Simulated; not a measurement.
# Al2Ru with a Al vacancy: unfolded bands, part 2 of 2

How much of the parent's band structure survives the defect in Al2Ru with a Al vacancy?

DFT, PBEsol, plane-wave PAW, default files, scalar-relativistic.

So far. Step 2 (The host crystal): The run ends at a pressure of -0.43 GPa, with forces up to 0.049 eV/Å.

### Step 4. Effective bands

The supercell folds the bands of 8 small cells together. Projecting each state on the small cell's wave vectors undoes that and gives the initial-state part of what angle-resolved photoemission maps, without matrix elements.

input.yaml reads:

```yaml
crystal:
  lattice:
    - [-6.24168648, 0.0, 0.0]
    - [3.12084324, -6.24168648, 0.0]
    - [0.0, 3.12084324, 8.44361118]
  atoms:
    - { symbol: Ru, position: [0.7532348431, 0.5028310077, 0.0017648662] }
    - { symbol: Ru, position: [0.2495961646, 0.5028310077, 0.0017648662] }
    - { symbol: Ru, position: [0.5010324145, -0.001453024, 0.0017427815] }
    - { symbol: Ru, position: [0.5059658587, 0.5119317173, 0.521194226] }
    - { symbol: Ru, position: [-0.0024854386, -0.001453024, 0.0017427815] }
    - { symbol: Ru, position: [-0.0005372218, 0.4989255564, 0.4993943193] }
    - { symbol: Ru, position: [0.7483547303, -0.0032905395, 0.4914548433] }
    - { symbol: Ru, position: [0.2455371613, -0.0089256774, 0.4839398582] }
    - { symbol: Al, position: [0.8056825227, 0.6470670966, 0.3326946412] }
    - { symbol: Al, position: [0.3413845739, 0.6470670966, 0.3326946412] }
    - { symbol: Al, position: [0.5771438966, 0.1863303992, 0.3323693404] }
    - { symbol: Al, position: [0.5882803611, 0.6765607222, 0.8432099392] }
    - { symbol: Al, position: [0.1091865026, 0.1863303992, 0.3323693404] }
    - { symbol: Al, position: [0.083943876, 0.6678877519, 0.8461106666] }
    - { symbol: Al, position: [0.83619866, 0.1723973199, 0.8461846524] }
    - { symbol: Al, position: [0.3430731459, 0.1861462917, 0.8729471107] }
    - { symbol: Al, position: [0.9294760954, 0.8393257869, 0.6563083407] }
    - { symbol: Al, position: [0.4098496915, 0.8393257869, 0.6563083407] }
    - { symbol: Al, position: [0.6570262169, 0.3167832296, 0.6562919517] }
    - { symbol: Al, position: [0.6672893934, 0.8345787869, 0.159552642] }
    - { symbol: Al, position: [0.1597570127, 0.3167832296, 0.6562919517] }
    - { symbol: Al, position: [0.1628427044, 0.8256854087, 0.161148856] }
    - { symbol: Al, position: [0.9133662873, 0.3267325747, 0.1533168529] }
kpoints:
  mp_grid: { grid: [6, 6, 4] }
scf:
  occupations: { method: fermi_dirac, width: 0.05 }
  n_extra_bands: 24
hamiltonian:
  xc: pbesol
  pseudopotentials: { kind: paw }
output:
  forces: true
  stress: true
  dos:
    projected:
      site_lists:
        Ru: [0, 1, 2, 3, 4, 5, 6, 7]
        Al: [8, 9, 10, 11, 12, 13, 14, 15, 16, 17, 18, 19, 20, 21, 22]
    de: 0.05
    e_range: [-30, 12]
    method: { smearing: { sigma: 0.1, scheme: gaussian } }
  eigenstates:
    kpoints:
      - [0.0, 0.0, 0.0]
      - [-0.08333333, -0.04166667, 0.04166667]
      - [-0.16666667, -0.08333333, 0.08333333]
      - [-0.25, -0.125, 0.125]
      - [-0.33333333, -0.16666667, 0.16666667]
      - [-0.41666667, -0.20833333, 0.20833333]
      # [... 32 more points ...]
      - [0.28051, 0.359745, 0.0]
      - [0.136612, 0.431694, 0.0]
    e_range: [-9.0, 4.0]
    unfold: { supercell_matrix: [[0, -2, -2], [-2, 1, -1], [2, 1, 1]] }
```

Command:

```sh
$ dft run input.yaml --threads 4 --pin off --max-ram 12288MiB --backend cpu --events-out ev --progress --plain --runs-dir out
```

Numbers of over 12 decimals in the logs are rounded to 6 here.

The log of the run:

```text
[...]
Crystal: 23 atoms, lattice volume = 328.952 Å³
Basis set: ecut = 420 eV, 6453 PW (Γ), exchange–correlation on 90×96×128 points (8 copies of the dense FFT grid, shifted against one another)
Bands: 111, of which v1, the nominal top of the filled ones, is band 87 counted from 1 (86 counted from 0)
Symmetry: 2 space group operations
[...]
k-points: 47 of 144 (time reversal used)
[...]
SCF iter   1: F=—  HF=-54413.369113 eV  |F-HF|=—  |Δ(HF+E_count)|=         —  Δρ=4.38e-3  dr2=1.14e-1  ethr=1.77e-3  ⟨swp⟩=6.0  Hψ=20065  notcnv=0  defer=192
[...]
SCF iter   8: F=-54413.351556 eV  HF=-54413.351556 eV  |F-HF|=1.29e-8  |Δ(HF+E_count)|=   2.07e-8  Δρ=1.35e-6  dr2=1.93e-8  ethr=5.78e-11  ⟨swp⟩=12.3  Hψ=24294  notcnv=0
SCF 1 converged in 8 iterations: F = -54413.351556 eV  dr2 = 1.93e-8
[...]
NSCF: frozen V_eff on 40 k-points
SCF converged after 8 iterations
Free energy (F): -54413.351556 eV
[...]
Internal energy: -54413.286496 eV  (E = F + TS)
E sigma→0 (E₀):  -54413.319026 eV
Entropy (-TS):   -0.065060 eV (-2.829 meV/atom)
Fermi energy:    13.129765 eV
[...]
--- Forces (eV/Å), atoms counted from 1 ---
  atom   1  Ru     0.00395198    -0.00283969     0.00054804
  atom   2  Ru    -0.00395198    -0.00283969     0.00054804
  atom   3  Ru     0.00206107     0.00337500     0.00001911
  atom   4  Ru     0.00000000     0.00208626     0.00024880
  atom   5  Ru    -0.00206107     0.00337500     0.00001911
  atom   6  Ru     0.00000000    -0.00059374     0.00270622
  atom   7  Ru     0.00000000    -0.00515365     0.00479414
  atom   8  Ru     0.00000000     0.00354668    -0.00306090
  atom   9  Al     0.00131053    -0.00467792     0.00354434
  atom  10  Al    -0.00131053    -0.00467792     0.00354434
  atom  11  Al     0.00396196     0.00622992     0.00348457
  atom  12  Al     0.00000000    -0.00445229    -0.00609009
  atom  13  Al    -0.00396196     0.00622992     0.00348457
  atom  14  Al     0.00000000     0.00025321    -0.00181654
  atom  15  Al     0.00000000    -0.00026595     0.00100318
  atom  16  Al     0.00000000     0.00236231    -0.00013370
  atom  17  Al    -0.00119907    -0.00397242    -0.00197169
  atom  18  Al     0.00119907    -0.00397242    -0.00197169
  atom  19  Al    -0.00242765     0.00450878    -0.00242203
  atom  20  Al     0.00000000    -0.00148200     0.00110217
  atom  21  Al     0.00242765     0.00450878    -0.00242203
  atom  22  Al     0.00000000    -0.00305269    -0.00007514
  atom  23  Al     0.00000000     0.00150308    -0.00508332
  max |Σ_I F_I| component: 1.43e-6 eV/Å
--- Stress (GPa, compression-positive) ---
       -3.012105       0.000000       0.000000
        0.000000      -2.903780       0.039806
        0.000000       0.039806      -3.198083
  P = ⅓ Tr σ = -3.0380 GPa (-30.380 kbar)
--- Band table (eV; the first three rows and the last of 47) ---
  k-point 0: bands = [... 83 lower, 12.7904, 12.7961, 13.1073, 13.1767, 13.2557, 14.0645, 14.2174, 14.2366, ... 20 higher]
  k-point 1: bands = [... 83 lower, 12.6288, 12.7352, 12.8247, 13.4416, 13.4850, 14.0217, 14.1620, 14.2671, ... 20 higher]
  k-point 2: bands = [... 83 lower, 12.7778, 12.7997, 13.0704, 13.1639, 13.2485, 14.0119, 14.2024, 14.2472, ... 20 higher]
  k-point 46: bands = [... 83 lower, 12.4487, 12.6421, 12.8514, 13.1017, 13.8634, 14.0744, 14.2661, 14.4904, ... 20 higher]
```

Run time: 73 s. Hardware: 4 threads of Intel Xeon Platinum 8488C (Sapphire Rapids), shared host; peak memory 2.2 GiB; 4.8 min of CPU time.

This step gave:

- pressure: -3.038 GPa
- zero of energy: Fermi level
- share of occupied states in no projected shell: 0.0098 of the occupied states in the window
- DOS at the Fermi level: 8.049 states/eV/cell

A(k,E), total over k along the path and E. Zero: Fermi level.

Ten even steps from '0' (0.01 eV⁻¹) to '9' (3.15 eV⁻¹), each cell a mean:
```
000345510112443331120010122001
333446563201200000133310000000
000000335313000000200000002000
000000030131000002000000000000
000010012113444441000000000201
001333104456410000000000000044
013001333531130000000000000000
561000154321013111256444444111
634101411263113445854667888843
652326531125643357435676322575
136464123311345862122111344568
015953348444323234431000001111
442254223311362012444444444300
001446641354324443100000000120
133101344332100111331100000011
310000000003200012113310000013
000000000112431020000020000013
000000133332356400000002000023
000000200000001310000001100132
000001100000000020000000201320
000002000000000011000000044310
000020000000000002000000043100
```
Columns: k along the path (Å⁻¹) from 0 to 5.49 (not evenly spaced); rows upwards: E (eV) from -8.7 to 3.7.

Peaks of A(k,E) at the labelled points: for each region the eleven nearest the zero at most, each over 6 % of that point's highest, less those above the energy where the solved bands run out; weight and spread sum the levels within three half widths or 0.3 eV, so near peaks share levels. Peaks of the spectral function, the first 40 of 62 rows:

```tsv
point	weight on	E (eV)	A (1/eV)	weight near the peak	rms spread of levels (eV)
Γ	total	-4.86	3.581	0.892	0
Γ	total	-3.92	0.32	0.106	0.15
Γ	total	-3.28	3.44	0.965	0.071
Γ	total	-2.32	0.632	0.228	0.114
Γ	total	-1.84	0.923	0.208	0.116
Γ	total	-1.48	4.826	1.751	0.123
Γ	total	-1.22	2.775	2.043	0.18
Γ	total	-0.92	2.675	1.263	0.139
Γ	total	-0.54	2.121	0.922	0.1
Γ	total	-0.34	2.366	0.922	0.1
Γ	total	2.88	3.394	0.851	0
X	total	-2.56	4.451	1.774	0.093
X	total	-2.12	0.625	0.139	0.116
X	total	-1.82	0.304	0.101	0.131
X	total	-1.5	0.283	0.088	0.178
X	total	-1.1	0.411	0.156	0.172
X	total	-0.6	1.895	0.522	0.076
X	total	-0.3	1.94	0.807	0.148
X	total	0.36	3.791	0.898	0.003
X	total	0.66	2.312	1.411	0.219
X	total	0.88	2.308	0.981	0.119
X	total	2.42	4.039	1.559	0.108
P	total	-2.62	1.327	0.79	0.15
P	total	-2.08	0.416	0.163	0.122
P	total	-1.86	0.561	0.166	0.114
P	total	-1.16	3.408	1.587	0.119
P	total	-0.5	1.248	0.352	0.066
P	total	0.12	2.457	0.938	0.074
P	total	0.26	2.417	0.938	0.074
P	total	0.66	2.187	0.952	0.114
P	total	0.88	2.296	0.984	0.12
P	total	1.8	2.241	0.869	0.089
P	total	1.96	1.9	0.892	0.104
N	total	-3.02	0.457	0.16	0.145
N	total	-2.44	3.961	1.498	0.15
N	total	-2.12	4.08	1.494	0.118
N	total	-1.82	1.971	1.034	0.128
N	total	-1.52	0.765	0.32	0.188
N	total	-1.1	1.967	0.708	0.11
N	total	-0.78	1.789	0.681	0.123
```

The DOS has structure finer than the step of the table below, so its rows give means over 0.5 eV, whole bins alone (the curve runs from -12.0 to 4.47 eV). Peaks (eV: height): total -3.42: 17.6, -1.73: 33.5, -0.93: 23.4, 3.67: 16.7; Ru 4d -1.73: 25.2, -0.93: 18.5, 0.97: 8.56; Al 3p -4.03: 5.62, -1.73: 6.63, 0.07: 4.55, 3.77: 5.67; Al 3s -7.12: 1.92, -6.03: 3.34, 2.98: 2.29, 3.67: 4.18; Ru 5s -9.12: 0.725, -4.03: 0.593, -2.73: 0.745, 3.58: 2.31.

* holds the states left over by the projection beside any projected weight of its own. The DOS by E, zero at the Fermi level; means over each step; values in states/eV/cell:

```tsv
E (eV)	total	Ru 4d	Al 3p	Al 3s	Ru 5s	Ru 5p*
-11.0	0	0	0	0	0	0
-10.5	0.0845	2.2e-4	0.00519	0.0404	0.0385	1.7e-4
-10.0	1.18	0.00428	0.187	0.531	0.458	0.00413
-9.5	1.90	0.0150	0.521	0.783	0.571	0.0115
-9.0	2.71	0.0424	0.967	1.06	0.614	0.0240
-8.5	3.34	0.0954	1.40	1.28	0.529	0.0392
-8.0	3.68	0.190	1.67	1.31	0.457	0.0482
-7.5	4.27	0.347	1.99	1.42	0.454	0.0574
-7.0	5.19	0.638	2.39	1.63	0.460	0.0704
-6.5	6.33	1.20	2.73	1.88	0.437	0.0829
-6.0	8.78	2.67	2.94	2.71	0.340	0.116
-5.5	8.29	2.62	2.93	2.34	0.283	0.112
-5.0	8.31	3.31	2.95	1.66	0.303	0.0833
-4.5	8.59	3.86	3.30	0.983	0.378	0.0729
-4.0	12.1	5.80	4.91	0.787	0.507	0.110
-3.5	15.7	9.87	4.53	0.725	0.354	0.205
-3.0	16.0	11.3	3.60	0.634	0.339	0.201
-2.5	21.0	15.6	4.02	0.616	0.482	0.247
-2.0	29.8	23.0	5.36	0.665	0.340	0.458
-1.5	24.6	18.4	4.95	0.703	0.214	0.417
-1.0	20.3	15.7	3.57	0.501	0.120	0.329
-0.5	12.1	6.89	3.93	0.851	0.132	0.297
0.0	7.43	2.13	3.90	0.969	0.125	0.296
0.5	4.17	1.87	1.77	0.348	0.0361	0.142
1.0	11.1	7.77	2.66	0.454	0.0918	0.143
1.5	6.72	3.84	2.22	0.476	0.0622	0.118
2.0	5.04	2.08	2.07	0.671	0.0880	0.131
2.5	6.52	2.19	2.30	1.55	0.269	0.221
3.0	8.57	2.35	3.33	1.99	0.480	0.419
3.5	13.3	2.76	4.60	3.11	1.81	1.03
4.0	13.9	2.33	5.30	3.10	1.69	1.44
```

This run's widths, added to any smearing of the DOS itself: Gaussian 0.15 eV, Lorentzian 0.05 eV plus 0.08 an eV of depth. The intensity by binding energy, zero at the Fermi level; values in % of the maximum within 13 eV:

```tsv
binding energy (eV)	21.2 eV	150 eV	1486.7 eV	5950 eV	8047.8 eV
-1.0	1.06	1.29	1.09	1.20	1.26
-0.5	1.69	2.07	1.73	1.88	1.98
0.0	8.70	17.3	9.40	11.7	13.0
0.5	35.5	46.2	36.3	39.0	40.5
1.0	74.2	72.4	74.1	73.4	72.8
1.5	82.1	83.5	82.2	82.5	82.6
2.0	96.0	94.9	96.0	96.3	96.6
2.5	67.7	69.7	68.1	70.4	72.1
3.0	50.4	55.4	51.0	53.6	55.4
3.5	42.1	51.7	43.0	46.5	48.8
4.0	27.6	41.8	28.9	34.3	37.8
4.5	19.5	33.2	21.1	27.1	30.9
5.0	16.2	32.2	18.3	26.0	30.6
5.5	13.5	32.2	16.2	25.6	31.1
6.0	11.9	31.5	14.7	25.1	31.3
6.5	7.45	25.1	9.94	19.4	25.2
7.0	4.76	20.6	7.02	15.8	21.3
7.5	3.25	17.4	5.32	13.6	18.9
8.0	2.30	14.9	4.22	12.2	17.2
8.5	1.69	12.8	3.50	11.3	16.3
9.0	1.23	10.2	2.83	10.0	14.8
9.5	0.901	7.54	2.20	8.28	12.4
10.0	0.632	4.87	1.52	5.78	8.66
10.5	0.414	2.49	0.841	2.87	4.24
11.0	0.299	1.39	0.509	1.48	2.12
11.5	-	0.939	0.367	0.946	1.33
12.0	-	0.702	0.289	0.685	0.946
```

Maxima picked by a test of local sharpness, so broad peaks and shoulders can be missing; peaks within 0.45 eV of a curve's cut are left out. Valence peaks, by row:

```tsv
photon energy (eV)	binding energy (eV)	height (% of the maximum within 13 eV)	main shell	its share (%)
21.2	1.8	100	Ru 4d	99.14
21.2	0.95	75.25	Ru 4d	99.18
150	1.8	100	Ru 4d	75.74
150	0.95	73.66	Ru 4d	77.42
1487	1.8	100	Ru 4d	97.62
1487	0.95	75.12	Ru 4d	97.83
5950	1.8	100	Ru 4d	92.25
5950	0.95	74.4	Ru 4d	93.35
8048	5.9	31.61	Al 3s	51.64
8048	1.8	100	Ru 4d	88.77
8048	0.95	73.84	Ru 4d	90.51
```

The intensity has structure finer than the step of the table below, so its rows give means over 1 eV, whole bins alone (the curve runs from -12.0 to 1.38 eV). Peaks (eV: height): Ru L-beta2 -1.9: 100.0; Al K-beta -1.8: 99.9; Al K-beta, E along x -1.7: 105; Al K-beta, E along y -1.7: 105; Al K-beta, E along z -4.1: 79.3, -2.0: 92.8, -0.5: 101.

Shapes are the site's partial DOS without matrix elements, which overweights lines from ligand s bands. The intensity by emission energy less the core level's binding energy, zero at the Fermi level; means over each step; values in % of the unpolarised maximum:

```tsv
emission energy less the core level's binding energy (eV)	Ru L-beta2	Al K-beta	Al K-beta, E along x	Al K-beta, E along y	Al K-beta, E along z	Al L2,3
-11	3.11	3.78	3.76	3.78	3.79	5.51
-10	4.22	9.01	9.06	9.10	8.87	20.7
-9	6.08	20.1	20.3	20.5	19.4	40.9
-8	9.36	33.1	34.0	34.4	30.8	55.2
-7	15.1	45.6	45.5	45.7	45.5	69.2
-6	24.2	55.8	49.4	49.9	68.1	94.1
-5	36.8	63.8	56.5	56.9	78.0	71.9
-4	56.1	82.2	84.7	85.4	76.5	40.1
-3	81.3	82.2	86.3	86.0	74.3	31.0
-2	98.1	94.4	97.4	96.2	89.4	30.7
-1	81.5	80.1	76.7	75.9	87.0	29.0
0	44.9	43.1	32.6	33.7	57.9	21.3
```

Shapes are the site's partial DOS without matrix elements, which overweights lines from ligand s bands. Emission peaks, by row:

```tsv
line	energy (eV)	height (%)
Ru L-beta2	-1.9	100
Al K-beta	-3.75	86.96
Al K-beta	-1.8	100
Al K-beta, E along x	-6.35	49.97
Al K-beta, E along x	-3.6	93.81
Al K-beta, E along x	-1.75	105.6
Al K-beta, E along y	-6.15	50.24
Al K-beta, E along y	-3.65	93.94
Al K-beta, E along y	-1.75	105
Al K-beta, E along z	-4.15	79.36
Al K-beta, E along z	-2.05	92.91
Al K-beta, E along z	-0.55	101.4
Al L2,3	-5.9	100
Al L2,3	-2.8	32.97
Al L2,3	-1.7	33.86
Al L2,3	-0.4	39.51
```

Table of broadened DOS, unweighted empty DOS by E, zero at the Fermi level; read off at these points:

```tsv
E (eV)	broadened DOS, unweighted empty DOS (states/eV/cell)
-0.93	9.7e-5
-0.72	0.00372
-0.62	0.0172
-0.42	0.205
-0.23	1.15
-0.12	2.06
-0.03	3.12
0.07	4.01
0.28	4.54
0.38	4.47
0.57	5.44
0.78	8.19
0.88	9.48
1.07	10.4
1.27	9.09
1.38	8.11
1.57	6.46
1.68	5.93
1.88	5.33
2.08	5.16
2.17	5.28
2.38	5.97
2.58	6.89
2.67	7.33
2.88	8.18
3.08	9.05
3.17	9.66
3.38	11.6
3.58	13.8
3.67	14.4
3.88	14.4
```

Recipe: projected DOS times atomic cross section and asymmetry factor (linear light, 0° from the polarisation), occupied states only, Fermi edge at 300 K, a Lorentzian width of 0.05 eV growing by 0.08 eV per eV of binding energy, and a resolution of 0.15 eV. Curves are cut 10 eV under the photon energy, above any shell that the free atom's threshold puts out of reach, or at the lower edge of the window: 11.2 eV at 21.2 eV, 12.1 eV at 150 eV, 12.1 eV at 1486.7 eV, 12.1 eV at 5950 eV and 12.1 eV at 8047.8 eV. A star in tables and legends marks shells that hold the states left over by the projection (1.0 % of the filled ones), a stand-in for orbitals that the files don't project on. Matrix elements of the solid and inelastic losses aren't modelled, nor non-dipole terms, which matter above 3 keV.

How the area divides among the shells (%):

```tsv
shell	21.2 eV	150 eV	1486.7 eV	5950 eV	8047.8 eV
Al 3s	2.1	17.9	6.3	17.3	21.4
Al 3p	0.6	26.1	1.2	0.6	0.6
Ru 5s	0.1	1.9	1.5	9.7	14.7
Ru 4d	97.0	54.0	90.9	71.9	62.7
```

Cross sections used, in Mb an electron:

```tsv
shell	21.2 eV	150 eV	1486.7 eV	5950 eV	8047.8 eV
Al 3s	0.15	0.028	3.5e-4	1.0e-5	4.3e-6
Al 3p	0.070	0.018	4.0e-5	3.1e-7	1.0e-7
Ru 5s	0.017	0.0090	2.4e-4	1.7e-5	8.8e-6
Ru 4d	3.8	0.047	0.0013	1.3e-5	4.3e-6
```

States with weight above 0.08 nearest the zero at Γ of the zone, within the window kept, -8.8 to 3.8 eV (levels that the program groups as degenerate share a row):

```tsv
E (eV)	weight, total
-1.51	0.31
-1.47	0.60
-1.46	0.28
-1.21	0.49
-1.06	0.08
-1.01	0.14
-0.95	0.09
-0.90	0.42
-0.54	0.41
-0.34	0.49
```

The largest force component on a free atom is 0.006 eV/Å, so the atoms are at rest for these settings too. At the Fermi level the DOS is 8.05 states/eV a cell, and on the broadened curves Al 3p holds 53 % of the total there.

### Step 5. Summary of results

```json
{
 "least gap of the main run, on its meshes and path": "under 0.05 eV or none",
 "weight of the stored levels near the edges (6 eV each way at most) held by levels of under half a state": "72 %, in 33.8 levels a point",
 "strongest listed peak within 13 eV of the zero, at 1486.7 eV": "1.8 eV binding, mostly Ru 4d",
 "strongest listed peak within 13 eV of the zero, at 21.2 eV": "1.8 eV binding, mostly Ru 4d",
 "Ru 4d centre of the filled part": "-2.49 eV (7.7 states an atom)"
}
```

In Al2Ru with a Al vacancy, 9 % of the unfolded weight of the stored levels near the edges (6 eV each way at most) lies in levels of weight 0.8 or more, which follow one band of the small cell, and 72 % in levels under 0.5 (counting the strongest levels, 40 or so a point); close or degenerate levels can share a band's weight without a visible splitting, and the cell has no clear gap on its mesh. At 21.2 eV the valence spectrum has its highest listed peaks within 10.8 eV at 0.9 eV (Ru 4d) and 1.8 eV (Ru 4d). At 1486.7 eV the valence spectrum has its highest listed peaks within 11.7 eV at 0.9 eV (Ru 4d) and 1.8 eV (Ru 4d). The shell named is the one with most of the intensity, cross sections included, not always the one with most states there. In the main run, from 1486.7 eV towards hard X-rays the Al 3s share grows by 15 points, as its cross section falls more slowly with photon energy than those of the shells it gains on. The structure comes from a computed Materials Project entry, not from a measurement. Point labels of the unfolded spectra are those of the small cell's ideal zone; band tables of other cells use their own zones, and a strained cell shifts the points a little. One cell of 23 atoms and one direction of each star were sampled; over many such cells the split levels would merge into broadened bands.

[Logs are printed without paths, hosts, clocks, repeated set-up lines and the standing remarks that a program may print on its own settings, such as how far it seeks lower states.]

[Hosts, paths, dates, database ids (printed as entryN), source tags and the programs' standing remarks are cut or masked in the printed files.]

[Maps of the electrostatic potential energy from the program leave out the sawtooth potential of an applied field or a dipole correction, so their vacuum need not be flat; work functions include it.]
